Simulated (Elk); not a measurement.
**Collinear magnetic orders of SrMn2As2 with Elk**

Wanted: the moments of SrMn2As2 and the energy of each order that was tried.

Main program and level: Elk 11.2.3 (patched build); LDA (Perdew-Wang); all-electron APW+lo, Dirac cores, scalar-relativistic bands.

Experimental background.

“Metallic behavior induced by potassium doping of the trigonal antiferromagnetic insulator EuMn2As2” (2016, arxiv:1606.03969) quotes from earlier work for SrMn2As2, trigonal CaAl2Si2-type (bulk crystal): moment (ordered moment per Mn) 3.6 ± 0.2 μB [literature value compiled in a comparison table].

## Step 1: Set-up

The structure is trigonal, space group P-3m1 (No. 164). Conventional cell: a = 4.076 Å, b = 4.076 Å, c = 7.351 Å, α = 90.00°, β = 90.00°, γ = 120.00°. Sr has 6 As at 3.14 Å nearest. Mn has 4 As at 2.43 to 2.48 Å nearest. Nearest to As lie 4 Mn at 2.43 to 2.48 Å and 3 Sr at 3.14 Å. Farther neighbours are not listed.

The cell comes from a database of computed structures and need not be the stable phase.

## Step 2: Run 1 (ferro ++)

The parallel start comes first: it fits the smallest cell, keeps the most symmetry and shows whether parallel moments form.

The last three numbers of an atom's line are a seed field in its sphere. It points against the wanted moment and shrinks by the factor reducebf each loop.

elk.in

```
tasks
  0
  33
  73

xctype
  3

rgkmax
  7.0

nempty
  14

swidth
  0.003

reducebf
  0.5

epsengy
  1e-05

maxscl
  100

lmaxi
  2

spinpol
  .true.

sppath
  './'

avec
  7.70310947659 0.00000000000 0.00000000000
  -3.85155473839 6.67108849487 0.00000000000
  0.00000000000 0.00000000000 13.89225924422

atoms
  3
  'Sr.in'
  1
  0.0000000000 0.0000000000 0.0000000000   0.000000 0.000000 0.000000
  'Mn.in'
  2
  0.6666666700 0.3333333300 0.3876830000   0.000000 0.000000 -0.262500
  0.3333333300 0.6666666700 0.6123170000   0.000000 0.000000 -0.262500
  'As.in'
  2
  0.6666666700 0.3333333300 0.7179570000   0.000000 0.000000 0.000000
  0.3333333300 0.6666666700 0.2820430000   0.000000 0.000000 0.000000

ngridk
  8 8 4

plot3d
  0 0 0
  1 0 0
  0 1 0
  0 0 1
  21 21 37
```

Run with:

```console
$ OMP_NUM_THREADS=2 elk
```

Numbers of over 12 decimals in the logs are rounded to 6 here.

What it wrote:

```text
Warning(gndstate): core states of species 3 leak from the muffin-tin :   0.3216929070E-03

--- INFO.OUT ---
┌─────────────────────────┐
│ Elk code version 11.2.3 │
└─────────────────────────┘

All units are atomic (Hartree, Bohr, etc.)

┌─────────────────────────────────────────────────┐
│ Ground-state run starting from atomic densities │
└─────────────────────────────────────────────────┘

Lattice vectors :
   7.703109477       0.000000000       0.000000000
  -3.851554738       6.671088495       0.000000000
   0.000000000       0.000000000       13.89225924

Reciprocal lattice vectors :
  0.8156687019      0.4709265446      -0.000000000
   0.000000000      0.9418530892       0.000000000
   0.000000000      -0.000000000      0.4522795894

Unit cell volume      :    713.8971546
Brillouin zone volume :   0.3474593110

Muffin-tin inner radius fraction :   0.1000000000E-01

Nuclei treated as point charges

Species : 1 (Sr)
 parameters loaded from : Sr.in
 name : strontium
 nuclear charge    :   -38.00000000
 electronic charge :    38.00000000
 atomic mass :    159721.4892
 muffin-tin radius :    2.600000000
 number of radial points in muffin-tin :    597
 inner part over the whole radius :   0.9909106339E-02
 number on inner part of muffin-tin    :    424
 approximate nuclear radius :   0.8067967193E-04
 number of mesh points to nuclear radius :    208
 atomic positions (lattice), magnetic fields (Cartesian) :
  1 :   0.00000000  0.00000000  0.00000000    0.00000000  0.00000000  0.00000000

Species : 2 (Mn)
 parameters loaded from : Mn.in
 name : manganese
 nuclear charge    :   -25.00000000
 electronic charge :    25.00000000
 atomic mass :    100145.9370
 muffin-tin radius :    2.269126015
 number of radial points in muffin-tin :    497
 inner part over the whole radius :   0.9962542016E-02
 number on inner part of muffin-tin    :    350
 approximate nuclear radius :   0.7074591925E-04
 number of mesh points to nuclear radius :    166
 atomic positions (lattice), magnetic fields (Cartesian) :
  1 :  -0.33333333  0.33333333  0.38768300    0.00000000  0.00000000 -0.26250000
  2 :   0.33333333 -0.33333333 -0.38768300    0.00000000  0.00000000 -0.26250000

Species : 3 (As)
 parameters loaded from : As.in
 name : arsenic
 nuclear charge    :   -33.00000000
 electronic charge :    33.00000000
 atomic mass :    136573.7220
 muffin-tin radius :    2.269126015
 number of radial points in muffin-tin :    497
 inner part over the whole radius :   0.9868265398E-02
 number on inner part of muffin-tin    :    351
 approximate nuclear radius :   0.7712558785E-04
 number of mesh points to nuclear radius :    172
 atomic positions (lattice), magnetic fields (Cartesian) :
  1 :  -0.33333333  0.33333333 -0.28204300    0.00000000  0.00000000  0.00000000
  2 :   0.33333333 -0.33333333  0.28204300    0.00000000  0.00000000  0.00000000

Total number of atoms per unit cell :    5
Total muffin-tin volume :    269.3823970
 ratio of muffin-tin to unit cell volume :   0.3773406229

Spin treatment :
 spin-polarised
 global magnetic field (Cartesian) :    0.000000000       0.000000000       0.000000000
 collinear magnetisation in z-direction

Number of Bravais lattice symmetries :   24
Number of crystal symmetries         :   12
Crystal has inversion symmetry
Real symmetric eigensolver will be used

k-point grid :      8     8     4
k-point offset :    0.000000000       0.000000000       0.000000000
k-point set is reduced with full crystal symmetry group
Total number of k-points :       35

Muffin-tin radius times maximum |G+k| :    7.000000000
 using average radius
Maximum |G+k| for APW functions       :    2.997472516
Maximum (1/2)|G+k|²                   :    4.492420742
Maximum |G| for potential and density :    12.00000000
Constant for pseudocharge density :    8
 order of it for each species :   15  15  15
 order of it for pair densities of each species (exact exchange by exxq0 0: 15) :   12   9   9
Radial integration step length :    1

G-vector grid sizes :     30    30    54
Number of G-vectors :    20879

Maximum angular momentum used for
 APW functions            :    8
 outer part of muffin-tin :    6
 inner part of muffin-tin :    2

Total nuclear charge    :   -154.0000000
Total core charge       :    84.00000000
Total valence charge    :    70.00000000
Total excess charge     :    0.000000000
Total electronic charge :    154.0000000

Effective Wigner radius, rₛ :    1.034368867

Number of empty states         :     70
Total number of valence states :    212
Total number of core states    :     84

Third-order local-orbitals added for an l without core states : T
Total number of local-orbitals :     94

Exchange-correlation functional :      3     0     0
 Perdew-Wang/Ceperley-Alder, Phys. Rev. B 45, 13244 (1992)
 gradient requirement :    0
 local density approximation (LDA)

Smearing type :    3
 Fermi-Dirac
Smearing width :   0.3000000000E-02
Effective electronic temperature (K) :    947.3250744

Mixing type :    3
 Broyden mixing, J. Phys. A: Math. Gen. 17, L317 (1984)

Kohn-Sham potential initialised from atomic data

┌──────────────────────────────┐
│ Self-consistent loop started │
└──────────────────────────────┘

┌─────────────────┐
│ Loop number : 1 │
└─────────────────┘

Energies :
 Fermi                       :     0.111283
 sum of occupied eigenvalues :     -5834.1584384356
 electron kinetic            :      10228.107465268
 core electron kinetic       :      9574.7293848043
 Coulomb                     :     -19870.509246382
 Coulomb potential           :     -15557.883922625
 nuclear-nuclear             :     -1271.2165899004
 electron-nuclear            :     -21670.275301886
 Hartree                     :      3070.9826454047
 Madelung                    :     -12091.567285069
 xc potential                :     -504.15010572345
 xc effective B-field        :    -0.220829
 external B-field            :      0.000000
 exchange                    :     -350.26336952815
 correlation                 :     -13.671631823854
 electron entropic           :    -0.28936884377039E-02
 total energy                :     -10006.339676154
 (external B-field energy excluded from total)

Density of states at Fermi energy :    93.48416734
 (states/Hartree/unit cell)

Estimated indirect band gap :   0.5793881813E-03
 from k-point 10 to k-point 3
Estimated direct band gap   :   0.2273775567E-02
 at k-point 25

Charges :
 core                        :    84.00000000
 valence                     :    70.00000000
 interstitial                :    7.790127841
 muffin-tins (core leakage)
  species : 1 (Sr)
   atom 1                    :    35.88983629     (  0.2445431210E-04)
  species : 2 (Mn)
[...]
species : 3 (As)
   atom 1                    :  -0.9385990729E-01
   atom 2                    :  -0.9385990729E-01
 total in muffin-tins        :    4.760062422
 total moment                :    4.906330104

┌─────────────────┐
│ Loop number : 2 │
└─────────────────┘

Energies :
 Fermi                       :     0.113807
 sum of occupied eigenvalues :     -5833.9521480190
 electron kinetic            :      10227.920394005
 core electron kinetic       :      9574.8086272210
 Coulomb                     :     -19870.195038964
 Coulomb potential           :     -15558.461129584
 nuclear-nuclear             :     -1271.2165899004
 electron-nuclear            :     -21669.057434193
 Hartree                     :      3070.0789851288
 Madelung                    :     -12090.964474172
 xc potential                :     -503.17937777452
 xc effective B-field        :    -0.222237
 external B-field            :      0.000000
 exchange                    :     -350.21562923519
 correlation                 :     -13.669635136725
 electron entropic           :    -0.29522919566345E-02
 total energy                :     -10006.162861623
 (external B-field energy excluded from total)

Density of states at Fermi energy :    95.65223536
 (states/Hartree/unit cell)

Estimated indirect band gap :   0.2838302407E-03
 from k-point 3 to k-point 25
Estimated direct band gap   :   0.1530154281E-02
 at k-point 25

Charges :
 core                        :    84.00000000
 valence                     :    70.00000000
 interstitial                :    7.829580847
 muffin-tins (core leakage)
  species : 1 (Sr)
   atom 1                    :    35.89824137     (  0.2443742337E-04)
  species : 2 (Mn)
   atom 1                    :    23.92032186     ( -0.3544307942E-05)
   atom 2                    :    23.92032186     ( -0.3544307942E-05)
  species : 3 (As)
   atom 1                    :    31.21576703     (  0.3328673015E-03)
   atom 2                    :    31.21576703     (  0.3328673015E-03)
 total in muffin-tins        :    146.1704192
 total calculated charge     :    153.9988490
 total charge                :    154.0000000
 error                       :   0.1150958325E-02

Moments :
 interstitial                :   0.1539909276
 muffin-tins
  species : 1 (Sr)
   atom 1                    :  -0.2967187482E-02
  species : 2 (Mn)
   atom 1                    :    2.483355860
   atom 2                    :    2.483355860
  species : 3 (As)
   atom 1                    :  -0.9258335155E-01
   atom 2                    :  -0.9258335155E-01
 total in muffin-tins        :    4.778577829
 total moment                :    4.932568757

RMS change in Kohn-Sham potential (target) :   0.2943848062     (  0.1000000000E-05)
Absolute change in total energy (target)   :   0.1768145314     (  0.1000000000E-04)

[... loops 3 to 22 left out ...]

┌──────────────────┐
│ Loop number : 23 │
└──────────────────┘

Energies :
 Fermi                       :     0.226273
 sum of occupied eigenvalues :     -5820.2898424150
 electron kinetic            :      10226.828282490
 core electron kinetic       :      9575.7595384107
 Coulomb                     :     -19868.815664215
 Coulomb potential           :     -15565.720338425
 nuclear-nuclear             :     -1271.2165899004
 electron-nuclear            :     -21658.872919171
 Hartree                     :      3061.2738448558
 Madelung                    :     -12085.955495003
 xc potential                :     -481.15718863953
 xc effective B-field        :    -0.240598
 external B-field            :      0.000000
 exchange                    :     -349.80823347997
 correlation                 :     -13.648260353742
 electron entropic           :    -0.37105897179142E-02
 total energy                :     -10005.447586149
 (external B-field energy excluded from total)

Density of states at Fermi energy :    121.9172169
 (states/Hartree/unit cell)

Estimated indirect band gap :   0.4301274211E-03
 from k-point 15 to k-point 7
Estimated direct band gap   :   0.4729105144E-03
 at k-point 15

Charges :
 core                        :    84.00000000
 valence                     :    70.00000000
 interstitial                :    8.386218658
 muffin-tins (core leakage)
  species : 1 (Sr)
   atom 1                    :    36.02093644     (  0.2382487228E-04)
  species : 2 (Mn)
   atom 1                    :    23.54324605     ( -0.3544308528E-05)
   atom 2                    :    23.54324605     ( -0.3544308528E-05)
  species : 3 (As)
   atom 1                    :    31.25317640     (  0.3216929048E-03)
   atom 2                    :    31.25317640     (  0.3216929048E-03)
 total in muffin-tins        :    145.6137813
 total calculated charge     :    153.9989011
 total charge                :    154.0000000
 error                       :   0.1098933802E-02

Moments :
 interstitial                :   0.2952917825
 muffin-tins
  species : 1 (Sr)
   atom 1                    :  -0.8351692624E-03
  species : 2 (Mn)
   atom 1                    :    2.582617061
   atom 2                    :    2.582617061
  species : 3 (As)
   atom 1                    :  -0.9274155851E-01
   atom 2                    :  -0.9274155851E-01
 total in muffin-tins        :    4.978915837
 total moment                :    5.274207619

RMS change in Kohn-Sham potential (target) :   0.5020595002E-07 (  0.1000000000E-05)
Absolute change in total energy (target)   :   0.2535733074E-05 (  0.1000000000E-04)

Convergence targets achieved

┌──────────────────┐
│ Loop number : 24 │
└──────────────────┘

Energies :
 Fermi                       :     0.226273
 sum of occupied eigenvalues :     -5820.2898386705
 electron kinetic            :      10226.828287783
 core electron kinetic       :      9575.7595406190
 Coulomb                     :     -19868.815665976
 Coulomb potential           :     -15565.720336140
 nuclear-nuclear             :     -1271.2165899004
 electron-nuclear            :     -21658.872924901
 Hartree                     :      3061.2738488250
 Madelung                    :     -12085.955497906
 xc potential                :     -481.15719197406
 xc effective B-field        :    -0.240598
 external B-field            :      0.000000
 exchange                    :     -349.80823412947
 correlation                 :     -13.648260295013
 electron entropic           :    -0.37105992260050E-02
 total energy                :     -10005.447583217
 (external B-field energy excluded from total)

Density of states at Fermi energy :    121.9175863
 (states/Hartree/unit cell)

Estimated indirect band gap :   0.4300935451E-03
 from k-point 15 to k-point 7
Estimated direct band gap   :   0.4726830317E-03
 at k-point 15

Charges :
 core                        :    84.00000000
 valence                     :    70.00000000
 interstitial                :    8.386218504
 muffin-tins (core leakage)
  species : 1 (Sr)
   atom 1                    :    36.02093642     (  0.2382487237E-04)
  species : 2 (Mn)
   atom 1                    :    23.54324610     ( -0.3544308692E-05)
   atom 2                    :    23.54324610     ( -0.3544308692E-05)
  species : 3 (As)
   atom 1                    :    31.25317644     (  0.3216929070E-03)
   atom 2                    :    31.25317644     (  0.3216929070E-03)
 total in muffin-tins        :    145.6137815
 total calculated charge     :    153.9989011
 total charge                :    154.0000000
 error                       :   0.1098933911E-02

Moments :
 interstitial                :   0.2952943128
 muffin-tins
  species : 1 (Sr)
   atom 1                    :  -0.8347430789E-03
  species : 2 (Mn)
   atom 1                    :    2.582621057
   atom 2                    :    2.582621057
  species : 3 (As)
   atom 1                    :  -0.9274174879E-01
   atom 2                    :  -0.9274174879E-01
 total in muffin-tins        :    4.978923873
 total moment                :    5.274218186

┌──────────────────────────────┐
│ Self-consistent loop stopped │
└──────────────────────────────┘

Warning : core states of species 3 leak from the muffin-tin :   0.3216929070E-03

Wrote STATE.OUT
```

The job ended after 5.2 min (2 threads of Arm Neoverse V2, shared host; peak memory 0.24 GiB; 10 min of CPU time).

Spin moment in the muffin-tin sphere by atom:

| atom | spin moment in the muffin-tin sphere (μB) |
| --- | --- |
| Sr1 | 0.00 |
| Mn2 | 2.58 |
| Mn3 | 2.58 |
| As4 | -0.09 |
| As5 | -0.09 |

Read from the output:

- density of states at the Fermi level: 4.480 states/eV/cell
- moment between the spheres: 0.2953 μB
- magnetization: 5.274 μB
- final state: ferromagnetic

After 24 cycles the largest moment stands at 2.58 μB.

[end of part 1 of 3]

[Logs and program files are shortened in this print: banners, set-up blocks, solver, clock and traceback lines can be left out without a mark of their own.]

[Logs are printed without paths, hosts, clocks, repeated set-up lines and the standing remarks that a program may print on its own settings, such as how far it seeks lower states.]

[Hosts, paths, dates, database ids (printed as entryN), source tags and the programs' standing remarks are cut or masked in the printed files.]

[Where a cell is said to come from a database of computed structures, the database is the Materials Project.]
